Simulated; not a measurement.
# The CdS/CdSe superlattice along [001]: levels across the interface, part 3 of 3

Aim: core levels and layer-resolved states across the CdS/CdSe superlattice along [001]. Spin–orbit coupling is left out of the bands throughout.

DFT, LDA, plane-wave PAW, default files, scalar-relativistic.

So far: The starting structure; Relaxing the atoms; Bands by layer.

## 3. Bands by layer (continued)

Shapes are the site's partial DOS without matrix elements, which overweights lines from ligand s bands. Intensity against emission energy less the core level's binding energy, zero at the valence-band maximum; read off at these points; 7 of 10 lines; values in % of the unpolarised maximum:

```csv
emission energy less the core level's binding energy (eV),S K-beta,"S K-beta, E along x","S K-beta, E along y","S K-beta, E along z","S L2,3",Se K-beta valence,"Se K-beta valence, E along x"
-14.50,0.370,0.374,0.374,0.361,2.82,1.80,1.79
-14.00,0.415,0.420,0.420,0.404,4.75,1.99,1.98
-13.50,0.473,0.478,0.478,0.461,9.60,2.22,2.21
-13.00,0.555,0.561,0.561,0.542,27.0,2.48,2.47
-12.50,0.659,0.666,0.666,0.646,84.7,2.79,2.78
-12.00,0.736,0.746,0.746,0.715,65.6,3.16,3.14
-11.50,0.829,0.844,0.844,0.798,18.2,3.61,3.58
-11.00,0.985,1.01,1.01,0.943,7.42,4.19,4.15
-10.50,1.23,1.26,1.26,1.17,3.99,4.97,4.91
-10.00,1.62,1.67,1.67,1.53,2.51,6.04,5.96
-9.50,2.34,2.42,2.42,2.19,1.77,7.54,7.44
-9.00,3.94,4.09,4.09,3.62,1.39,9.66,9.51
-8.50,8.36,8.75,8.75,7.58,1.30,12.4,12.1
-8.00,16.1,16.7,16.7,14.9,1.95,14.9,14.6
-7.88,16.5,17.0,17.0,15.4,2.36,15.3,15.1
-7.50,12.2,12.5,12.5,11.7,5.29,16.1,15.9
-7.00,7.08,7.23,7.23,6.78,8.78,16.6,16.4
-6.50,5.46,5.60,5.60,5.19,1.91,17.9,17.6
-6.00,6.20,6.39,6.39,5.80,0.841,20.9,20.6
-5.50,9.67,10.1,10.1,8.85,0.621,26.6,26.2
-5.00,21.3,22.5,22.5,18.8,0.788,35.4,34.8
-4.50,44.1,46.5,46.5,39.3,2.57,45.9,45.2
-4.28,47.2,48.7,48.7,44.1,3.49,50.1,49.5
-4.00,42.3,42.6,42.6,41.9,3.65,54.7,54.3
-3.50,36.1,36.0,36.0,36.4,3.02,62.0,61.7
-3.00,51.7,51.2,51.2,52.7,2.34,71.6,71.5
-2.50,81.4,81.4,81.4,81.4,2.04,84.5,84.4
-2.00,97.8,98.8,98.8,95.8,1.62,95.9,95.8
-1.78,99.9,101,101,98.4,1.39,98.9,98.9
-1.68,99.9,100,100,98.7,1.26,99.6,99.7
-1.50,97.6,97.7,97.7,97.4,0.978,99.9,100
-1.00,76.0,72.5,72.5,83.0,0.646,93.2,94.1
-0.50,41.4,37.8,37.8,48.4,0.323,76.8,78.3
0.00,17.2,15.7,15.7,20.2,0.144,56.7,58.2
0.50,7.97,7.52,7.52,8.85,0.114,39.5,40.6
1.00,4.83,4.63,4.63,5.21,0.100,27.7,28.4
```

Window up to 6.1 eV. Shell moments, by row:

```
element  shell  occupied states an atom  centre of occupied part (eV)  rms width of occupied part (eV)  centre up to the window's top (eV)  rms width up to the window's top (eV)
     Cd     5s                   0.7942                        -5.887                            3.603                             -0.4151                                  5.379
     Cd    5p*                   0.2158                        -2.411                            1.835                               4.175                                  2.285
     Cd     4d                    9.975                        -7.572                            1.202                              -7.559                                  1.264
      S     3s                     1.87                        -11.47                            2.411                              -10.62                                  4.151
      S     3p                    5.151                        -2.726                            1.855                              -1.998                                  2.746
     Se     4s                    1.897                         -11.7                            2.298                              -11.02                                  3.833
     Se     4p                    5.099                         -2.39                            1.819                              -1.654                                  2.679
```

Shapes are the site's partial DOS without matrix elements, which overweights lines from ligand s bands. Emission peaks, by row:

```
                        line  energy (eV)  height (%)
                    S K-beta       -7.902       16.51
                    S K-beta       -4.302       47.31
                    S K-beta       -1.752         100
         S K-beta, E along x       -7.902       17.05
         S K-beta, E along x       -4.352        49.1
         S K-beta, E along x       -1.752       100.7
         S K-beta, E along y       -7.902       17.05
         S K-beta, E along y       -4.352        49.1
         S K-beta, E along y       -1.752       100.7
         S K-beta, E along z       -7.902       15.44
         S K-beta, E along z       -4.252       44.31
         S K-beta, E along z       -1.702       98.71
                      S L2,3        -12.3         100
                      S L2,3       -7.102       9.858
           Se K-beta valence       -1.552         100
Se K-beta valence, E along x       -1.552       100.1
Se K-beta valence, E along y       -1.552       100.1
Se K-beta valence, E along z       -1.602       99.76
                    Se L3-N1       -12.45         100
                    Se L3-N1       -7.252       9.332
```

Recipe: projected DOS times atomic cross section and asymmetry factor (unpolarised light, 90° from the beam), occupied states only, Fermi edge at 300 K, a Lorentzian width of 0.2 eV growing by 0.05 eV per eV of binding energy, and a resolution of 0.35 eV. Curves are cut 10 eV under the photon energy, above any shell that the free atom's threshold puts out of reach, or at the lower edge of the window: 11.2 eV at 21.2 eV, 14.6 eV at 40.8 eV, 14.6 eV at 600 eV, 14.6 eV at 1486.7 eV and 14.6 eV at 5414.7 eV. A star in tables and legends marks shells that hold the states left over by the projection (1.1 % of the filled ones), a stand-in for orbitals that the files don't project on. Matrix elements of the solid and inelastic losses aren't modelled, nor non-dipole terms, which matter above 3 keV.

Share of each shell in the spectrum's area (%), by photon energy:

| shell | 21.2 eV | 40.8 eV | 600 eV | 1486.7 eV | 5414.7 eV |
| --- | --- | --- | --- | --- | --- |
| Cd 5s | 0.0 | 0.1 | 0.6 | 1.1 | 4.4 |
| Cd 4d | 44.0 | 96.8 | 86.4 | 83.5 | 64.2 |
| S 3s | 0.0 | 0.7 | 2.6 | 3.4 | 7.1 |
| S 3p | 19.5 | 0.9 | 3.6 | 2.1 | 1.2 |
| Se 4s | 0.0 | 0.3 | 2.2 | 3.8 | 13.3 |
| Se 4p | 36.3 | 1.2 | 4.5 | 6.1 | 9.5 |

Cross sections used, in Mb an electron:

```csv
shell,21.2 eV,40.8 eV,600 eV,1486.7 eV,5414.7 eV
Cd 5s,0.0084,0.029,0.0017,3.6e-4,3.2e-5
Cd 4d,0.96,3.6,0.022,0.0026,4.5e-5
S 3s,-,0.21,0.0063,9.8e-4,4.3e-5
S 3p,1.1,0.14,0.0034,2.5e-4,3.5e-6
Se 4s,-,0.075,0.0052,0.0011,8.1e-5
Se 4p,2.0,0.14,0.0041,6.9e-4,2.4e-5
```

Regions along c: CdS middle from 2.7 to 6.9 Å, CdSe middle from 14.3 to 18.6 Å.

The largest force component on a free atom is 0.011 eV/Å, so the atoms are at rest for these settings too.

## 4. An end member: CdS

System of this step: CdS. Symmetry: I-4m2, No. 119, tetragonal system. The conventional cell has a = 4.179 Å, b = 4.179 Å, c = 5.510 Å, α = 90.00°, β = 90.00°, γ = 90.00°. Nearest to Cd lie 4 S at 2.50 Å. S has 4 Cd at 2.50 Å nearest. Farther neighbours and most contacts between anions are not listed.

The pure end member fixes one end of the scale.

input.yaml reads:

```yaml
crystal:
  lattice:
    - [4.1789201833, 0.0, 0.0]
    - [0.0, 4.1789201833, 0.0]
    - [0.0, 0.0, 5.5103433724]
  atoms:
    - { symbol: Cd, position: [0.0, 0.0, 0.0] }
    - { symbol: S, position: [0.5, 0.0, 0.25] }
    - { symbol: Cd, position: [0.5, 0.5, 0.5] }
    - { symbol: S, position: [0.0, 0.5, 0.75] }
kpoints:
  mp_grid: { grid: [8, 8, 6] }
scf:
  occupations: { method: fermi_dirac, width: 0.02 }
  n_extra_bands: 8
hamiltonian:
  xc: lda
  pseudopotentials: { kind: paw }
output:
  forces: true
  stress: true
  write_potential: true
  volumetric_format: []
  dos:
    projected: true
    de: 0.05
    e_range: [-30, 12]
    nscf_kmesh: { grid: [12, 12, 8] }
```

Started as:

```console
> dft run input.yaml --threads 3 --pin off --max-ram 8192MiB --backend cpu --events-out ev --progress --plain --runs-dir out
```

Numbers of over 12 decimals in the logs are rounded to 6 here.

Log:

```text
[...]
Crystal: 4 atoms, lattice volume = 96.229 Å³
Basis set: ecut = 420 eV, 1867 PW (Γ)
Bands: 34, of which v1, the nominal top of the filled ones, is band 26 counted from 1 (25 counted from 0)
Symmetry: 16 space group operations
[...]
k-points: 60 of 384 (time reversal used)
[...]
SCF iter   1: F=—  HF=-17977.291237 eV  |F-HF|=—  |Δ(HF+E_count)|=         —  Δρ=8.42e-3  dr2=6.58e-2  ethr=1.77e-3  ⟨swp⟩=6.3  Hψ=8551  notcnv=0  defer=1
[...]
SCF iter   7: F=-17977.269732 eV  HF=-17977.269732 eV  |F-HF|=1.50e-9  |Δ(HF+E_count)|=   9.70e-8  Δρ=2.34e-6  dr2=4.75e-9  ethr=1.92e-10  ⟨swp⟩=11.5  Hψ=12656  notcnv=0
SCF 1 converged in 7 iterations: F = -17977.269732 eV  dr2 = 4.75e-9
[...]
SCF converged after 7 iterations
Free energy (F): -17977.269732 eV
[...]
Internal energy: -17977.269732 eV  (E = F + TS)
E sigma→0 (E₀):  -17977.269732 eV
Fermi energy:    7.589461 eV
[...]
--- Stress (GPa, compression-positive) ---
       -1.171537       0.000000      -0.000000
        0.000000      -1.171537       0.000000
       -0.000000      -0.000000       0.109185
  P = ⅓ Tr σ = -0.7446 GPa (-7.446 kbar)
--- Band table (eV; the first three rows and the last of 60) ---
  k-point 0: bands = [... 22 lower, 4.8569, 6.9964, 6.9964, 7.1909, 7.9880, 10.1788, 10.8363, 13.4207, ... 4 higher]
  k-point 1: bands = [... 22 lower, 4.9839, 6.4995, 6.8247, 6.8247, 8.7612, 10.3047, 10.9203, 13.0203, ... 4 higher]
  k-point 2: bands = [... 22 lower, 5.3373, 5.6168, 6.3869, 6.3869, 9.8148, 10.6496, 11.0581, 12.1851, ... 4 higher]
  k-point 59: bands = [... 22 lower, 4.5699, 4.5699, 4.7747, 4.7747, 12.5123, 12.5123, 12.6073, 12.6073, ... 4 higher]
```

Run time: 15 s. Hardware: 3 threads of Intel Xeon at 2.80GHz (Skylake/Cascade Lake), shared host; peak memory 0.52 GiB; 40 s of CPU time.

Numbers from this step:

```
free energy                                    : -17977.2697 eV
Fermi energy                                   : 7.589 eV
symmetry operations                            : 16
pressure                                       : -0.7446 GPa
gap on the k-mesh                              : 0.7970 eV
share of occupied states in no projected shell : 0.0114 of the occupied states in the window
```

This run's widths, added to any smearing of the DOS itself: Gaussian 0.2 eV, Lorentzian 0.05 eV plus 0.05 an eV of depth. Table of intensity by binding energy, zero at the valence-band maximum; values in % of the maximum within 13 eV:

```csv
binding energy (eV),21.2 eV,100 eV,1253.6 eV,1486.7 eV,8047.8 eV
-1,0.266,0.407,0.150,0.149,0.172
0,1.03,1.73,0.342,0.337,0.362
1,18.3,32.1,4.02,3.92,3.92
2,17.9,31.6,3.91,3.82,4.30
3,5.28,9.52,1.74,1.74,2.81
4,9.25,17.2,3.15,3.18,7.20
5,2.34,3.40,1.55,1.55,2.06
6,3.81,4.14,3.72,3.73,3.92
7,36.5,38.1,37.3,37.4,38.8
8,58.3,59.2,57.3,57.3,57.2
9,4.36,4.72,4.39,4.39,4.59
10,1.44,2.09,1.61,1.62,2.02
11,0.719,2.78,1.34,1.38,2.68
12,-,20.6,6.74,7.14,19.9
13,-,4.63,1.60,1.69,4.62
14,-,1.12,0.477,0.496,1.10
```

From the valence-band maximum. Table of planar mean, electrostatic potential by z:

```
z (Å)  planar mean, electrostatic potential (eV)
 0.00                                      -1.69
 0.28                                      -1.37
 0.55                                      -1.01
 0.83                                      -1.43
 0.96                                      -1.65
 1.24                                      -1.86
 1.52                                      -1.86
 1.79                                      -1.65
 2.07                                      -1.15
 2.34                                      -1.12
 2.62                                      -1.60
 2.76                                      -1.69
 3.03                                      -1.37
 3.31                                      -1.01
 3.58                                      -1.43
 3.86                                      -1.78
 4.13                                      -1.88
 4.41                                      -1.78
 4.55                                      -1.65
 4.82                                      -1.15
 5.10                                      -1.12
 5.37                                      -1.60
```

Recipe: projected DOS times atomic cross section and asymmetry factor (unpolarised light, 45° from the beam), occupied states only, Fermi edge at 20 K, a Lorentzian width of 0.05 eV growing by 0.05 eV per eV of binding energy, and a resolution of 0.2 eV. Curves are cut 10 eV under the photon energy, above any shell that the free atom's threshold puts out of reach, or at the lower edge of the window: 11.1 eV at 21.2 eV, 14.2 eV at 100 eV, 14.2 eV at 1253.6 eV, 14.2 eV at 1486.7 eV and 14.2 eV at 8047.8 eV. Matrix elements of the solid and inelastic losses aren't modelled, nor non-dipole terms, which matter above 3 keV.

How the area divides among the shells (%):

```
shell  21.2 eV  100 eV  1253.6 eV  1486.7 eV  8047.8 eV
Cd 5s      0.0     0.8        0.8        0.9        6.2
Cd 4d     68.9    47.5       88.9       88.7       74.3
 S 3s      0.0    12.0        5.3        5.7       16.0
 S 3p     30.8    39.7        5.0        4.7        3.2
```

## 5. An end member: CdSe

System of this step: CdSe. It takes space group I-4m2 (No. 119, tetragonal). Conventional cell: a = 4.179 Å, b = 4.179 Å, c = 6.154 Å, α = 90.00°, β = 90.00°, γ = 90.00°. Nearest to Cd lie 4 Se at 2.59 Å. Nearest to Se lie 4 Cd at 2.59 Å. Farther neighbours and most contacts between anions are not listed.

The pure end member fixes one end of the scale.

input.yaml, the sections that differ from step 4:

```yaml
crystal:
  lattice:
    - [4.1789201833, 0.0, 0.0]
    - [0.0, 4.1789201833, 0.0]
    - [0.0, 0.0, 6.1541506644]
  atoms:
    - { symbol: Cd, position: [0.0, 0.0, 0.0] }
    - { symbol: Se, position: [0.5, 0.0, 0.25] }
    - { symbol: Cd, position: [0.5, 0.5, 0.5] }
    - { symbol: Se, position: [0.0, 0.5, 0.75] }
# kpoints, scf, hamiltonian, output: as in step 4
```

Log:

```text
[...]
Crystal: 4 atoms, lattice volume = 107.472 Å³
Basis set: ecut = 420 eV, 2109 PW (Γ)
Bands: 44, of which v1, the nominal top of the filled ones, is band 36 counted from 1 (35 counted from 0)
Symmetry: 16 space group operations
[...]
k-points: 60 of 384 (time reversal used)
[...]
SCF iter   1: F=—  HF=-27004.479240 eV  |F-HF|=—  |Δ(HF+E_count)|=         —  Δρ=7.17e-3  dr2=4.15e-2  ethr=1.77e-3  ⟨swp⟩=6.5  Hψ=9762  notcnv=0
[...]
SCF iter   7: F=-27004.466224 eV  HF=-27004.466224 eV  |F-HF|=1.64e-8  |Δ(HF+E_count)|=   3.07e-7  Δρ=3.82e-6  dr2=1.86e-8  ethr=1.39e-10  ⟨swp⟩=12.3  Hψ=18037  notcnv=0
SCF 1 converged in 7 iterations: F = -27004.466224 eV  dr2 = 1.86e-8
  Residual-converged pass: ⟨swp⟩=1.0  Hψ=2881  notcnv=0  max |occ|·‖R‖ = 7.0e-9 eV (tolerance 1.0e-8 eV)  dr2=1.86e-8  dr2_onsite=6.47e-10  max |Δocc| = 1.7e-14
[...]
SCF converged after 7 iterations
Free energy (F): -27004.466224 eV
[...]
Internal energy: -27004.466224 eV  (E = F + TS)
E sigma→0 (E₀):  -27004.466224 eV
Entropy (-TS):   -0.000000 eV (-0.000 meV/atom)
Fermi energy:    8.076260 eV
[...]
--- Stress (GPa, compression-positive) ---
        0.739935       0.000000      -0.000000
        0.000000       0.739935       0.000000
        0.000000       0.000000      -0.072859
  P = ⅓ Tr σ = 0.4690 GPa (4.690 kbar)
--- Band table (eV; the first three rows and the last of 60) ---
  k-point 0: bands = [... 32 lower, 5.9167, 7.7354, 7.8817, 7.8817, 8.2524, 10.8013, 11.7202, 13.6529, ... 4 higher]
  k-point 1: bands = [... 32 lower, 6.0243, 6.9037, 7.7083, 7.7083, 9.1252, 10.8908, 11.7583, 13.3092, ... 4 higher]
  k-point 2: bands = [... 32 lower, 6.3287, 6.3287, 7.2826, 7.2826, 10.1763, 11.0982, 11.8198, 12.6310, ... 4 higher]
  k-point 59: bands = [... 32 lower, 5.3697, 5.3697, 5.3963, 5.3963, 12.7710, 12.7710, 12.7760, 12.7760, ... 4 higher]
```

Elapsed: 25 s, on 3 threads; peak memory 0.63 GiB; 64 s of CPU time.

This step gave:

```
free energy                                    : -27004.4662 eV
Fermi energy                                   : 8.076 eV
pressure                                       : 0.4690 GPa
gap on the k-mesh                              : 0.3706 eV
share of occupied states in no projected shell : 0.0112 of the occupied states in the window
```

Maxima picked by a test of local sharpness, so broad peaks and shoulders can be missing; peaks within 0.45 eV of a curve's cut are left out. Valence peaks, by row:

```csv
photon energy (eV),binding energy (eV),height (% of the maximum within 13 eV),main shell,its share (%)
21.2,7.853,88.2,Cd 4d,81.76
21.2,4.303,62.67,Se 4p,98.16
21.2,1.553,100,Se 4p,98.62
40.8,7.803,100,Cd 4d,99.75
100,12.55,13.83,Se 4s,85.83
100,7.803,100,Cd 4d,99.09
100,4.303,4.88,Se 4p,35.37
1487,12.55,10.59,Se 4s,81.96
1487,7.803,100,Cd 4d,98.72
1487,4.303,6.619,Se 4p,57.61
1487,1.603,7.726,Se 4p,79.12
9252,12.55,100,Se 4s,95.06
9252,7.803,95.66,Cd 4d,92.98
9252,4.303,30.51,Cd 5s,53.22
9252,1.653,20.14,Se 4p,79.81
```

From the valence-band maximum. Planar mean, electrostatic potential against z:

z (Å), planar mean, electrostatic potential (eV) and a bar from the least value:
```
     0.00      -1.93 
     0.27      -1.54 #######
     0.41      -1.20 #############
     0.68      -0.87 ####################
     0.82      -0.87 ####################
     1.09      -0.55 #########################
     1.23      -0.43 ############################
     1.50      -0.31 ##############################
     1.64      -0.32 ##############################
     1.91      -0.49 ###########################
     2.05      -0.64 ########################
     2.32      -0.88 ###################
     2.46      -0.88 ###################
     2.74      -1.37 ##########
     2.87      -1.70 ####
     3.15      -1.90 #
     3.28      -1.70 ####
     3.56      -1.05 ################
     3.69      -0.88 ###################
     3.97      -0.82 #####################
     4.10      -0.64 ########################
     4.38      -0.39 #############################
     4.51      -0.32 ##############################
     4.79      -0.35 #############################
     4.92      -0.43 ############################
     5.20      -0.73 ######################
     5.33      -0.87 ####################
     5.61      -0.93 ##################
     5.74      -1.20 #############
     6.02      -1.82 ##
```

The spectra weight each projected shell by its atomic cross section (Dirac–Hartree–Slater) and angular factor, for linear light with the analyser at 0° from the polarisation. Broadening, on top of any smearing of the DOS itself: a Gaussian of 0.15 eV and a Lorentzian of 0.1 eV plus 0.05 times the binding energy (full widths), Fermi edge at 77 K. Curves are cut 10 eV under the photon energy, above any shell that the free atom's threshold puts out of reach, or at the lower edge of the window: 11.2 eV at 21.2 eV, 14.5 eV at 40.8 eV, 14.5 eV at 100 eV, 14.5 eV at 1486.7 eV and 14.5 eV at 9251.7 eV. Dipole terms alone, which is rough above 3 keV; no background, satellites or final-state effects.

How the area divides among the shells (%):

```csv
shell,21.2 eV,40.8 eV,100 eV,1486.7 eV,9251.7 eV
Cd 5s,0.0,0.1,1.5,1.2,7.8
Cd 4d,22.2,95.4,81.2,78.3,33.7
Se 4s,0.0,0.9,11.5,8.2,42.7
Se 4p,77.6,3.6,5.7,12.3,15.5
```

## 6. Summary of results

| Quantity | Value |
| --- | --- |
| valence top of CdSe above that of CdS | +0.26 eV (mean potential over one period in the middle of each side, tied to the strained bulks) |
| gaps of the strained bulks | CdS 0.80 eV, CdSe 0.37 eV |

In words: The valence top of CdSe above that of CdS comes to +0.26 eV. Step by step: the mean potential in the middle of the CdS side and of the CdSe side, each less its bulk's mean potential counted from that bulk's valence top, puts the two valence tops at -0.14 and +0.12 eV on the superlattice's scale. A full set of core levels wasn't obtained in this session. At 21.2 eV the valence spectrum has its highest listed peaks within 10.8 eV at 1.6 eV (Se 4p), 4.3 eV (Se 4p) and 7.8 eV (Cd 4d). At 1486.7 eV the valence spectrum has its highest listed peak within 13 eV at 7.7 eV (Cd 4d). The shell named is the one with most of the intensity, cross sections included, not always the one with most states there. In the main run, from 1486.7 eV towards hard X-rays the Se 4s share grows by 10 points, as its cross section falls more slowly with photon energy than those of the shells it gains on. Semilocal functionals put filled localised shells such as Cd 4d too near the top of the filled states. Spin–orbit coupling is left out, which matters for the heavy atoms here. The offset carries the semilocal error of both valence tops and lacks spin–orbit coupling, and each side is only a few planes thick. Semilocal gaps are too small as a rule.

[Logs are printed without paths, hosts, clocks, repeated set-up lines and the standing remarks that a program may print on its own settings, such as how far it seeks lower states.]

[Hosts, paths, dates, database ids (printed as entryN), source tags and the programs' standing remarks are cut or masked in the printed files.]

[Maps of the electrostatic potential energy from the program leave out the sawtooth potential of an applied field or a dipole correction, so their vacuum need not be flat; work functions include it.]
